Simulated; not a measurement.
# V_Zn (−1) in a 72-atom cell of ZnO (P6_3mc)

How does the lattice of ZnO (P6_3mc) respond to V_Zn at charge −1, and which states lie at the filling edge? The model is a cell of 72 host atoms with 1 Zn taken out.

Method: plane-wave PAW DFT, r2SCAN; relaxation and single points of a defect supercell at fixed charge in a uniform background.

## 1. Set-up

The cell holds 71 atoms: 35 Zn and 36 O. Its edges and angles: a = 9.559 Å, b = 9.559 Å, c = 10.268 Å, α = 90.0°, β = 90.0°, γ = 120.0°. It derives from ZnO (space group P6_3mc). Nearest the centre at fractional (0.444, 0.556, 0.500): O11 at 1.94 Å, O42 at 1.94 Å, O35 at 1.94 Å, O39 at 1.95 Å, Zn13 at 3.16 Å, Zn44 at 3.16 Å, Zn37 at 3.16 Å, Zn9 at 3.16 Å. The cell carries charge −1.

As a file:

```xyz
71
Lattice="9.5591 0.0000 0.0000 -4.7796 8.2784 0.0000 0.0000 0.0000 10.2681" Properties=species:S:1:pos:R:3 pbc="T T T"
Zn    1.5932    0.9198    2.5692
Zn    0.0000    1.8397    0.0021
O     1.5932    0.9198    4.5174
O     0.0000    1.8397    1.9504
Zn    1.5932    0.9198    7.7032
Zn    0.0000    1.8397    5.1362
O     1.5932    0.9198    9.6514
O     0.0000    1.8397    7.0844
Zn    0.0000    3.6793    2.5692
Zn   -1.5932    4.5991    0.0021
O     0.0000    3.6793    4.5174
O    -1.5932    4.5991    1.9504
Zn    0.0000    3.6793    7.7032
Zn   -1.5932    4.5991    5.1362
O     0.0000    3.6793    9.6514
O    -1.5932    4.5991    7.0844
Zn   -1.5932    6.4388    2.5692
Zn   -3.1864    7.3586    0.0021
O    -1.5932    6.4388    4.5174
O    -3.1864    7.3586    1.9504
Zn   -1.5932    6.4388    7.7032
Zn   -3.1864    7.3586    5.1362
O    -1.5932    6.4388    9.6514
O    -3.1864    7.3586    7.0844
Zn    4.7796    0.9198    2.5692
Zn    3.1864    1.8397    0.0021
O     4.7796    0.9198    4.5174
O     3.1864    1.8397    1.9504
Zn    4.7796    0.9198    7.7032
Zn    3.1864    1.8397    5.1362
O     4.7796    0.9198    9.6514
O     3.1864    1.8397    7.0844
Zn    3.1864    3.6793    2.5692
Zn    1.5932    4.5991    0.0021
O     3.1864    3.6793    4.5174
O     1.5932    4.5991    1.9504
Zn    3.1864    3.6793    7.7032
O     3.1864    3.6793    9.6514
O     1.5932    4.5991    7.0844
Zn    1.5932    6.4388    2.5692
Zn    0.0000    7.3586    0.0021
O     1.5932    6.4388    4.5174
O     0.0000    7.3586    1.9504
Zn    1.5932    6.4388    7.7032
Zn    0.0000    7.3586    5.1362
O     1.5932    6.4388    9.6514
O     0.0000    7.3586    7.0844
Zn    7.9659    0.9198    2.5692
Zn    6.3727    1.8397    0.0021
O     7.9659    0.9198    4.5174
O     6.3727    1.8397    1.9504
Zn    7.9659    0.9198    7.7032
Zn    6.3727    1.8397    5.1362
O     7.9659    0.9198    9.6514
O     6.3727    1.8397    7.0844
Zn    6.3727    3.6793    2.5692
Zn    4.7796    4.5991    0.0021
O     6.3727    3.6793    4.5174
O     4.7796    4.5991    1.9504
Zn    6.3727    3.6793    7.7032
Zn    4.7796    4.5991    5.1362
O     6.3727    3.6793    9.6514
O     4.7796    4.5991    7.0844
Zn    4.7796    6.4388    2.5692
Zn    3.1864    7.3586    0.0021
O     4.7796    6.4388    4.5174
O     3.1864    7.3586    1.9504
Zn    4.7796    6.4388    7.7032
Zn    3.1864    7.3586    5.1362
O     4.7796    6.4388    9.6514
O     3.1864    7.3586    7.0844
```

Known beforehand: the electronic dielectric constant, (5.30, 5.30, 5.34), and the static one, (10.07, 10.07, 10.93), from a response run on this crystal (DFPT, PBEsol) at that run's own cell.

The relaxed host is scaled by −1.5 % along all axes; the dielectric constants are those of the unstrained host.

The cell's shortest repeat is 9.6 Å.

The run is spin-polarised, with the moment locked to 1 μB.

## 2. Relaxing the atoms, r2SCAN

Random displacements of about 0.05 Å break the site symmetry at the start, so that the relaxation can reach a distorted minimum if there is one. Forces are taken at one point at (¼, ¼, ¼). The cell holds 1 electron more than the neutral one, with a uniform background that keeps it neutral on the whole. The electron count is odd, so at least one spin is unpaired; this run locks the moment at 1 μB.

qm1_M1.relax/input.yaml

```yaml
crystal:
  lattice:
    - [3.18637206, 0.0, 0.0]
    - [-1.59318603, 2.75947915, 0.0]
    - [0.0, 0.0, 5.13402537]
  atoms:
    - { symbol: Zn, position: [0.66666667, 0.33333333, 0.50041752] }
    - { symbol: Zn, position: [0.33333333, 0.66666667, 0.00041752] }
    - { symbol: O, position: [0.66666667, 0.33333333, 0.87989248] }
    - { symbol: O, position: [0.33333333, 0.66666667, 0.37989248] }
  supercell: [3, 3, 2]
  defects: [{ vacancy: 37 }]
total_charge: -1
basis:
  ecutwfc: 500
  xc_grid: 2
hamiltonian:
  xc: r2scan
  pseudopotentials: { kind: paw, paw: { folder: soft_1 } }
kpoints:
  mp_grid: { grid: [1, 1, 1], shift: [0.25, 0.25, 0.25] }
magnetization:
  spin_polarized: true
  initial_magnetization: 1
  spin_locking: { lock_magnetization: hard }
scf:
  occupations: { method: fixed }
  max_iter: 100
output:
  forces: true
  charged_corrections: { epsilon: [5.3, 5.3, 5.34], static_epsilon: [10.07, 10.07, 10.93] }
relax:
  f_tol: 0.02
  max_steps: 80
  random_displacement: { amplitude: 0.05, seed: 8826 }
checkpoint:
  write: "../qm1_M1.relax.run"
  compress: false
  write_wavefunctions: true
  write_every: 100000
```

Command:

```sh
$ dft run input.yaml --threads 8 --pin off --max-ram 15073MiB --backend cpu --events-out ev --progress --plain --runs-dir out
```

Numbers of over 12 decimals in the logs are rounded to 6 here.

What it wrote:

```text
[... repeated set-up lines and file paths are left out, and long positions are rounded to six places ...]
Warning: This run holds its total moment fixed (magnetization.spin_locking.lock_magnetization: hard) and mixes its density by anderson or broyden (scf.mixing.algorithm, typed or taken by auto). [...]
Engine: dft, aarch64-unknown-linux-gnu
Pseudopotentials: kind: paw
Pseudopotential: Zn, paw, valence charge 12, recommended cutoff 500 eV (meta_gga), soft_1/Zn.paw
Pseudopotential: O, paw, valence charge 6, recommended cutoff 500 eV (meta_gga), soft_1/O.paw
Functional definition: r2SCAN
  parameter k0 = 0.174
  parameter k1 = 0.065
  parameter a1 = 4.9479
  exchange = r2scan_x(k0 = k0, k1 = k1, a1 = a1)
  correlation = r2scan_c
Crystal: 71 atoms, lattice volume = 812.558 Å³
Basis set: ecut = 500 eV, 20719 PW (Γ), exchange–correlation on 144×144×150 points (8 copies of the dense FFT grid, shifted against one another)
Bands: 390, of which v1, the nominal top of the filled ones, is band 319 counted from 1 (318 counted from 0)
Symmetry: 1 space group operations
k-points: 1
Non-local potential: Zn, projectors of the file, l = 0: 2, l = 1: 2, l = 2: 3, l = 3: 1
Non-local potential: O, projectors of the file, l = 0: 2, l = 1: 2, l = 2: 1
PAW form: soft (Blöchl's): semilocal exchange-correlation on the pseudo side does not see the compensation charge
PAW frozen core: Zn, regenerated for the run's functional (the file was generated under x = pbe(κ = 0.804, μ = 0.219515), c = pbe(β = 0.066725))
PAW frozen core: O, regenerated for the run's functional (the file was generated under x = pbe(κ = 0.804, μ = 0.219515), c = pbe(β = 0.066725))
PAW one-centre angular grid: Zn, 590 points (default); XC on 160 Gauss nodes
PAW one-centre angular grid: O, 302 points (default); XC on 160 Gauss nodes
Initial density: superposition of atomic densities (chi_scale 0.1, normalization cell, long waves kept (reshape's long-wave potential 0.40 eV rms))
Starting moments: Σ|m| = 1 μB on 71 of 71 sites
Initial wavefunctions: pseudopotential atomic-orbital guess
Functional: x = r2scan, c = r2scan; τ floored in thin density (d = 2e-4 eV/Å³)
SCF iter   1: F=—  HF=-136890.719512 eV  |F-HF|=—  |Δ(HF+E_count)|=         —  Δρ=6.15e-2 (↑5.86e-2 ↓6.15e-2)  dr2=6.14e1  dr2_τ=4.70e-1  dr2_m=2.80e-1  M=1.000 μB ∫|m|=1.089 μB  β_m=1.20  ethr=3.10e-3  ⟨swp⟩=5.0  Hψ=2854  notcnv=0  defer=138
preconditioner: auto → Resta (q_TF=auto, 2.620 Å⁻¹)  ε∞=5.8  [insulator: Δε(μ)=0.154 eV  Ē_g=15.032 eV  n_scr=236 (ndim 8)  ℏωp=32.9 eV  f_vac=0.007  ε∞_Penn≈5.8]
spin=Collinear: Resta preconditioning applied to the charge; magnetization (m = ρ↑ − ρ↓) channel mixes plain (no charge-response kernel on spin).
SCF iter   2: F=—  HF=-136878.301288 eV  |F-HF|=—  |Δ(HF+E_count)|=    1.24e1  Δρ=3.20e-2 (↑3.20e-2 ↓3.14e-2)  dr2=1.97e1  dr2_τ=8.52e-2  dr2_m=3.80e-3  M=1.000 μB ∫|m|=1.193 μB  β_m=1.20  ethr=3.10e-3  ⟨swp⟩=2.0  Hψ=1427  notcnv=0  defer=137  κ⁻¹=1.0e0(r=1)
SCF iter   3: F=—  HF=-136876.653585 eV  |F-HF|=—  |Δ(HF+E_count)|=    1.65e0  Δρ=1.07e-2 (↑9.13e-3 ↓1.07e-2)  dr2=2.77e0  dr2_τ=2.35e-2  dr2_m=5.61e-2  M=1.000 μB ∫|m|=1.230 μB  β_m=1.20  ethr=3.09e-3  ⟨swp⟩=2.0  Hψ=1217  notcnv=0  defer=137  κ⁻¹=3.3e-2(r=2)
SCF iter   4: F=—  HF=-136876.301327 eV  |F-HF|=—  |Δ(HF+E_count)|=   3.52e-1  Δρ=6.01e-3 (↑5.96e-3 ↓6.01e-3)  dr2=1.06e0  dr2_τ=9.78e-3  dr2_m=2.86e-3  M=1.000 μB ∫|m|=1.225 μB  β_m=1.20  ethr=4.34e-4  ⟨swp⟩=2.0  Hψ=1328  notcnv=0  defer=139  κ⁻¹=1.7e-2(r=3)
SCF iter   5: F=—  HF=-136876.535831 eV  |F-HF|=—  |Δ(HF+E_count)|=   2.35e-1  Δρ=8.61e-3 (↑3.70e-3 ↓8.61e-3)  dr2=7.92e-1  dr2_τ=1.75e-2  dr2_m=1.22e-1  M=1.000 μB ∫|m|=1.254 μB  β_m=1.20  ethr=1.67e-4  ⟨swp⟩=2.0  Hψ=1226  notcnv=0  defer=139  κ⁻¹=5.8e-3(r=4)
SCF iter   6: F=—  HF=-136876.570779 eV  |F-HF|=—  |Δ(HF+E_count)|=   3.49e-2  Δρ=6.02e-3 (↑3.20e-3 ↓6.02e-3)  dr2=4.67e-1  dr2_τ=7.05e-3  dr2_m=4.30e-2  M=1.000 μB ∫|m|=1.242 μB  β_m=1.20  ethr=1.24e-4  ⟨swp⟩=2.0  Hψ=1327  notcnv=0  defer=139  κ⁻¹=1.0e-3(r=5)
SCF iter   7: F=—  HF=-136876.669435 eV  |F-HF|=—  |Δ(HF+E_count)|=   9.87e-2  Δρ=4.43e-3 (↑2.18e-3 ↓4.43e-3)  dr2=2.22e-1  dr2_τ=3.64e-3  dr2_m=2.81e-2  M=1.000 μB ∫|m|=1.239 μB  β_m=1.20  ethr=7.34e-5  ⟨swp⟩=2.0  Hψ=1227  notcnv=0  defer=139  κ⁻¹=4.5e-4(r=6)
SCF iter   8: F=—  HF=-136876.673710 eV  |F-HF|=—  |Δ(HF+E_count)|=   4.27e-3  Δρ=3.04e-3 (↑1.95e-3 ↓3.04e-3)  dr2=1.26e-1  dr2_τ=1.36e-3  dr2_m=8.36e-3  M=1.000 μB ∫|m|=1.239 μB  β_m=1.20  ethr=3.48e-5  ⟨swp⟩=2.0  Hψ=939  notcnv=0  defer=139  κ⁻¹=1.5e-4(r=7)
SCF iter   9: F=—  HF=-136876.682311 eV  |F-HF|=—  |Δ(HF+E_count)|=   8.60e-3  Δρ=2.88e-3 (↑1.06e-3 ↓2.88e-3)  dr2=8.34e-2  dr2_τ=1.84e-3  dr2_m=1.54e-2  M=1.000 μB ∫|m|=1.239 μB  β_m=1.20  ethr=1.98e-5  ⟨swp⟩=2.0  Hψ=1227  notcnv=0  defer=139  κ⁻¹=1.0e-4(r=8)
SCF iter  10: F=—  HF=-136876.678815 eV  |F-HF|=—  |Δ(HF+E_count)|=   3.50e-3  Δρ=2.09e-3 (↑5.35e-4 ↓2.09e-3)  dr2=4.81e-2  dr2_τ=8.59e-4  dr2_m=7.52e-3  M=1.000 μB ∫|m|=1.240 μB  β_m=1.20  ethr=1.31e-5  ⟨swp⟩=2.0  Hψ=1042  notcnv=0  defer=139  κ⁻¹=1.7e-4(r=8)
SCF iter  11: F=—  HF=-136876.672727 eV  |F-HF|=—  |Δ(HF+E_count)|=   6.09e-3  Δρ=3.18e-4 (↑2.69e-4 ↓3.18e-4)  dr2=1.41e-3  dr2_τ=1.97e-5  dr2_m=6.00e-5  M=1.000 μB ∫|m|=1.238 μB  β_m=1.20  ethr=7.55e-6  ⟨swp⟩=2.0  Hψ=1227  notcnv=0  defer=139  κ⁻¹=3.9e-4(r=8)
SCF iter  12: F=—  HF=-136876.674359 eV  |F-HF|=—  |Δ(HF+E_count)|=   1.63e-3  Δρ=2.43e-4 (↑2.11e-4 ↓2.43e-4)  dr2=6.32e-4  dr2_τ=9.34e-6  dr2_m=2.55e-5  M=1.000 μB ∫|m|=1.237 μB  β_m=1.20  ethr=2.21e-7  ⟨swp⟩=2.0  Hψ=1288  notcnv=0  defer=130  κ⁻¹=8.9e-5(r=8)
SCF iter  13: F=—  HF=-136876.675994 eV  |F-HF|=—  |Δ(HF+E_count)|=   1.63e-3  Δρ=1.71e-4 (↑1.59e-4 ↓1.71e-4)  dr2=3.21e-4  dr2_τ=3.59e-6  dr2_m=9.21e-6  M=1.000 μB ∫|m|=1.237 μB  β_m=1.20  ethr=9.91e-8  ⟨swp⟩=2.0  Hψ=1219  notcnv=0  defer=130  κ⁻¹=3.7e-5(r=8)
SCF iter  14: F=—  HF=-136876.677095 eV  |F-HF|=—  |Δ(HF+E_count)|=   1.10e-3  Δρ=9.27e-5 (↑7.10e-5 ↓9.27e-5)  dr2=1.38e-4  dr2_τ=1.22e-6  dr2_m=6.39e-6  M=1.000 μB ∫|m|=1.237 μB  β_m=1.20  ethr=5.04e-8  ⟨swp⟩=2.0  Hψ=1321  notcnv=0  defer=139  κ⁻¹=9.3e-6(r=8)
SCF iter  15: F=—  HF=-136876.677143 eV  |F-HF|=—  |Δ(HF+E_count)|=   4.75e-5  Δρ=3.98e-5 (↑3.08e-5 ↓3.98e-5)  dr2=4.04e-5  dr2_τ=3.12e-7  dr2_m=1.44e-6  M=1.000 μB ∫|m|=1.236 μB  β_m=1.20  ethr=2.16e-8  ⟨swp⟩=2.5  Hψ=1225  notcnv=0  defer=139  κ⁻¹=2.4e-5(r=8)
[...]
SCF iter   7: F=—  HF=-136878.359775 eV  |F-HF|=—  |Δ(HF+E_count)|=   5.56e-7  Δρ=1.29e-5 (↑5.71e-6 ↓1.29e-5)  dr2=2.49e-6  dr2_τ=3.87e-8  dr2_m=2.50e-7  M=1.000 μB ∫|m|=1.233 μB  β_m=1.20  ethr=8.71e-10  ⟨swp⟩=2.0  Hψ=1222  notcnv=0  defer=130  κ⁻¹=3.4e-4(r=6)
SCF iter   8: F=—  HF=-136878.359775 eV  |F-HF|=—  |Δ(HF+E_count)|=   2.16e-7  Δρ=7.71e-6 (↑4.21e-6 ↓7.71e-6)  dr2=1.11e-6  dr2_τ=1.43e-8  dr2_m=8.29e-8  M=1.000 μB ∫|m|=1.233 μB  β_m=1.20  ethr=3.91e-10  ⟨swp⟩=2.0  Hψ=938  notcnv=0  defer=130  κ⁻¹=2.1e-4(r=7)
SCF iter   9: F=—  HF=-136878.359775 eV  |F-HF|=—  |Δ(HF+E_count)|=   1.10e-7  Δρ=4.74e-6 (↑2.82e-6 ↓4.74e-6)  dr2=5.26e-7  dr2_τ=5.28e-9  dr2_m=2.47e-8  M=1.000 μB ∫|m|=1.233 μB  β_m=1.20  ethr=1.74e-10  ⟨swp⟩=2.0  Hψ=1222  notcnv=0  defer=130  κ⁻¹=5.1e-5(r=8)
SCF iter  10: F=—  HF=-136878.359775 eV  |F-HF|=—  |Δ(HF+E_count)|=   1.89e-8  Δρ=3.14e-6 (↑1.44e-6 ↓3.14e-6)  dr2=1.53e-7  dr2_τ=2.97e-9  dr2_m=1.82e-8  M=1.000 μB ∫|m|=1.233 μB  β_m=1.20  ethr=8.26e-11  ⟨swp⟩=2.0  Hψ=1223  notcnv=0  defer=130  κ⁻¹=2.2e-4(r=8)
SCF iter  11: F=—  HF=-136878.359775 eV  |F-HF|=—  |Δ(HF+E_count)|=   1.17e-8  Δρ=9.74e-7 (↑7.72e-7 ↓9.74e-7)  dr2=1.47e-8  dr2_τ=3.16e-10  dr2_m=1.23e-9  M=1.000 μB ∫|m|=1.233 μB  β_m=1.20  ethr=1.57e-11  ⟨swp⟩=3.0  Hψ=1998  notcnv=0  κ⁻¹=2.0e-4(r=8)
SCF iter  12: F=-136878.359775 eV  HF=-136878.359775 eV  |F-HF|=9.49e-9  |Δ(HF+E_count)|=   4.98e-9  Δρ=6.68e-7 (↑5.88e-7 ↓6.68e-7)  dr2=5.81e-9  dr2_τ=7.59e-11  dr2_m=1.58e-10  M=1.000 μB ∫|m|=1.233 μB  ethr=2.31e-12  ⟨swp⟩=2.5  Hψ=1426  notcnv=0
SCF 7 converged in 12 iterations: F = -136878.359775 eV  dr2 = 5.81e-9
relax step   7: F+E_penalty+E_count = -136878.35977526 eV  Δ(F+E_penalty+E_count) = -9.455e-5 eV  max|allowed force component| = 1.549e-2 eV/Å  Δτ_max = 0.0051 Å  (12 SCF iters, accepted)
NSCF: frozen V_eff on 1 k-points
the band table was solved once a step of the walk had ended and its energy, with any forces and stress, was formed, with the checks that follow a solve (3092 applications of the Hamiltonian). They found nothing against the state; [...]
iter 1 solved again at ethr=1.00e-12 eV; its pass at ethr=3.10e-3 eV (dr2=5.87e-9 eV) is discarded
SCF iter   1: F=—  HF=-136878.359775 eV  |F-HF|=—  |Δ(HF+E_count)|=         —  Δρ=6.67e-7 (↑5.88e-7 ↓6.67e-7)  dr2=5.80e-9  dr2_τ=7.56e-11  dr2_m=1.57e-10  M=1.000 μB ∫|m|=1.233 μB  β_m=1.20  ethr=1.00e-12  ⟨swp⟩=2.0  Hψ=2805  notcnv=0
SCF iter   2: F=-136878.359775 eV  HF=-136878.359775 eV  |F-HF|=4.92e-9  |Δ(HF+E_count)|=   5.33e-9  Δρ=4.86e-7 (↑4.56e-7 ↓4.86e-7)  dr2=3.79e-9  dr2_τ=3.79e-11  dr2_m=1.65e-11  M=1.000 μB ∫|m|=1.233 μB  ethr=1.00e-12  ⟨swp⟩=2.0  Hψ=1418  notcnv=0
SCF 8 converged in 2 iterations: F = -136878.359775 eV  dr2 = 3.79e-9
NSCF: frozen V_eff on 1 k-points
the band table was solved once a step of the walk had ended and its energy, with any forces and stress, was formed, with the checks that follow a solve (2220 applications of the Hamiltonian). They found nothing against the state; [...]
SCF converged after 2 iterations
Stability not checked: this state was not tested for a lower state beside it, because the mixer in use, unlike msr1, does not test its closes by its own steps (another_mixer; see scf.mixing.algorithm and scf.lower_state_search)
Magnetization: 1.0000 μB (319.0000 up, 318.0000 down)
Absolute magnetization: 1.2378 μB (∫|ρ↑−ρ↓|, with the PAW one-centre terms)
Spin contamination: 0.0039 ħ² per cell (⟨S²⟩ above its minimum at these occupations)
Per-site moments (μB) at R_I (Å): [(0.00103638, 0.800198), (0.000522637, 0.795259), (0.010537, 0.797579), [... 68 left out ...]
Free energy (F): -136878.359775 eV
Harris-Foulkes:  -136878.359775 eV  (|F-HF|=4.92e-9)
Internal energy: -136878.359775 eV  (E = F + TS)
E sigma→0 (E₀):  -136878.359775 eV
Fermi energy:    7.241152 (↑ 7.170821, ↓ 7.241152) eV
--- Per-component energies (eV) ---
  E_band       = 973.934839
  E_kinetic    = 11253.346935
  E_local      = -78343.713411  (includes V_loc(G=0)·N_el)
  E_nonlocal   = 30991.701440
  E_hartree    = 29625.741980
  E_xc         = -4999.409875
  E_vxc        = -5469.495944  (∫ρ·V_xc dr)
  E_paw        = -73092.573694  (= ΣΔE_a)
  E_vpaw       = -17032.057029  (= ΣTr[D̂ρ^β])
  E_aug_tail   = 0.012051  (compensation charges beyond the density's cutoff)
  E_vtau       = 322.656490  (kinetic-family band-sum trace: ∫τ·v_τ [+ j·A + Jᵃ·Aᵃ] dr)
  E_ewald      = -52305.923730
  E_core_change = -7.541471  (= ΣΔE_core)
  E_smearing   = -0.000000  (= −TS)
  E_closure    = -0.000000  (closes the sum)
  E_deformation_potential = -14.495033  (in the stress; not in F)
  Σ components = -136878.359775   (vs F -136878.359775, Δ=0.00e0)
--- Forces (eV/Å), atoms counted from 1 ---
  atom   1  Zn     0.00106163     0.00384855     0.00441321
  atom   2  Zn    -0.00573884    -0.00317084    -0.00281488
  [... 6 atoms left out ...]
  atom   9  Zn     0.01060921    -0.00992257    -0.00376627
  [... 1 atom left out ...]
  atom  11  O     -0.00374413     0.00694059    -0.00060857
  [... 1 atom left out ...]
  atom  13  Zn    -0.00059193    -0.01051535     0.00224659
  [... 19 atoms left out ...]
  atom  33  Zn    -0.00469411    -0.00452308    -0.00435325
  [... 1 atom left out ...]
  atom  35  O     -0.00004673     0.00235076     0.00081383
  [... 1 atom left out ...]
  atom  37  Zn     0.00144497    -0.00669230     0.00645142
  [... 1 atom left out ...]
  atom  39  O      0.00020347    -0.00634435     0.00013194
  atom  40  Zn    -0.00126565    -0.00376163    -0.01324908
  [... 1 atom left out ...]
  atom  42  O     -0.00099785    -0.00371248    -0.00146374
  [... 1 atom left out ...]
  atom  44  Zn     0.00158558     0.01545355     0.00506484
  [... 27 atoms left out ...]
  max |Σ_I F_I| component: 3.62e-3 eV/Å
--- Charged-cell corrections in eV (Makov–Payne, q = -1.000 e, ε = [10.070, 10.070, 10.930]) ---
  F (periodic)     = -136878.359775  (uncorrected; the corrections below are reported, never added to it)
  E_corr1          = +0.212499  (monopole, q²α_M/2ε̄L, of the cell on which ε is isotropic)
  F Makov-Payne    = -136878.147277  (F + E_corr1; no measured alignment; for a localised charge, not one spread in a band: unchecked)
  no potential alignment in this run, which stands beside a crystal: run the host's input off dft write-host-input, and read the two finished runs by dft place-levels (neither reads a slab, a wire or a sheet, whose cell leaves a vacuum)
--- Band table (eV) ---
  k-point 0 ↑: bands = ["-12.1095", "-12.0059", "-11.9301", "-11.8990", [... 382 left out ...] "18.2415", "18.3446", "18.3759", "18.5175"]
  k-point 0 ↓: bands = ["-12.0923", "-11.9828", "-11.9070", "-11.8808", [... 382 left out ...] "18.2541", "18.3470", "18.3778", "18.5243"]
--- Relaxed structure (7 steps of the walk, 7 accepted, 0 SCFs on fresh bases) ---
  F+E_penalty+E_count = -136878.35977526 eV   max|allowed force component| = 1.549e-2 eV/Å
  atoms:
    - { symbol: Zn, position: [0.223461, 0.113057, 0.250723] }
    - { symbol: Zn, position: [0.112128, 0.225004, 0.000104] }
    [... 6 atoms left out ...]
    - { symbol: Zn, position: [0.229709, 0.449030, 0.253478] }
    [... 1 atom left out ...]
    - { symbol: O, position: [0.213049, 0.440601, 0.436189] }
    [... 1 atom left out ...]
    - { symbol: Zn, position: [0.227590, 0.447112, 0.741931] }
    [... 19 atoms left out ...]
    - { symbol: Zn, position: [0.553341, 0.448314, 0.253103] }
    [... 1 atom left out ...]
    - { symbol: O, position: [0.562015, 0.439533, 0.436341] }
    [... 1 atom left out ...]
    - { symbol: Zn, position: [0.555080, 0.446698, 0.742719] }
    [... 1 atom left out ...]
    - { symbol: O, position: [0.446056, 0.555966, 0.697674] }
    - { symbol: Zn, position: [0.553039, 0.772035, 0.253528] }
    [... 1 atom left out ...]
    - { symbol: O, position: [0.561084, 0.788942, 0.436233] }
    [... 1 atom left out ...]
    - { symbol: Zn, position: [0.554857, 0.774351, 0.741953] }
    [... 27 atoms left out ...]
```

The job ended after 4.7 min (8 threads of Arm Neoverse V2, shared host; peak memory 4.8 GiB).

Step by step:

```tsv
step	energy less that of the first step (eV)	largest force component (eV/Å)
1	0.0000	1.4059
2	-0.9685	0.9592
3	-1.6787	0.0436
4	-1.6787	0.0438
5	-1.6816	0.0312
6	-1.6825	0.0220
7	-1.6826	0.0155
```

The atoms that moved most (Å, from the sites as typed, ahead of the random displacement, the mean shift of all atoms taken out):

```tsv
atom	dx	dy	dz	length
Zn34	-0.004	0.003	-0.119	0.119
O35	0.081	-0.048	-0.036	0.100
O36	0.008	-0.004	-0.100	0.100
O42	-0.005	0.085	-0.037	0.093
Zn13	0.034	0.015	-0.084	0.092
O11	-0.074	-0.039	-0.038	0.092
Zn44	0.005	-0.035	-0.084	0.091
O39	0.009	-0.004	0.080	0.081
```

The largest force component ends at 0.0155 eV/Å, within the tolerance of 0.02 eV/Å. The energy fell by 1.68 eV, counted from the randomly displaced start.

Neighbours of the ideal centre at the end:

```tsv
atom	distance (Å)
O11	2.025
O39	2.028
O42	2.041
O35	2.042
Zn13	3.063
Zn44	3.073
Zn37	3.083
Zn9	3.095
Zn40	3.103
Zn33	3.105
Zn6	3.128
Zn14	3.129
Zn45	3.137
Zn30	3.141
Zn69	3.144
Zn61	3.148
```

(Continued in part 2 of 2.)

[Logs are printed without paths, hosts, clocks, repeated set-up lines and the standing remarks that a program may print on its own settings, such as how far it seeks lower states.]

[Hosts, paths, dates, database ids (printed as entryN), source tags and the programs' standing remarks are cut or masked in the printed files.]

[A defect's name tells the site on which it was built; relaxed atoms can leave that site.]

[For some hosts the program warned that the k-mesh of the response run may be too coarse for force constants and the static dielectric constant; such warnings are not shown here.]
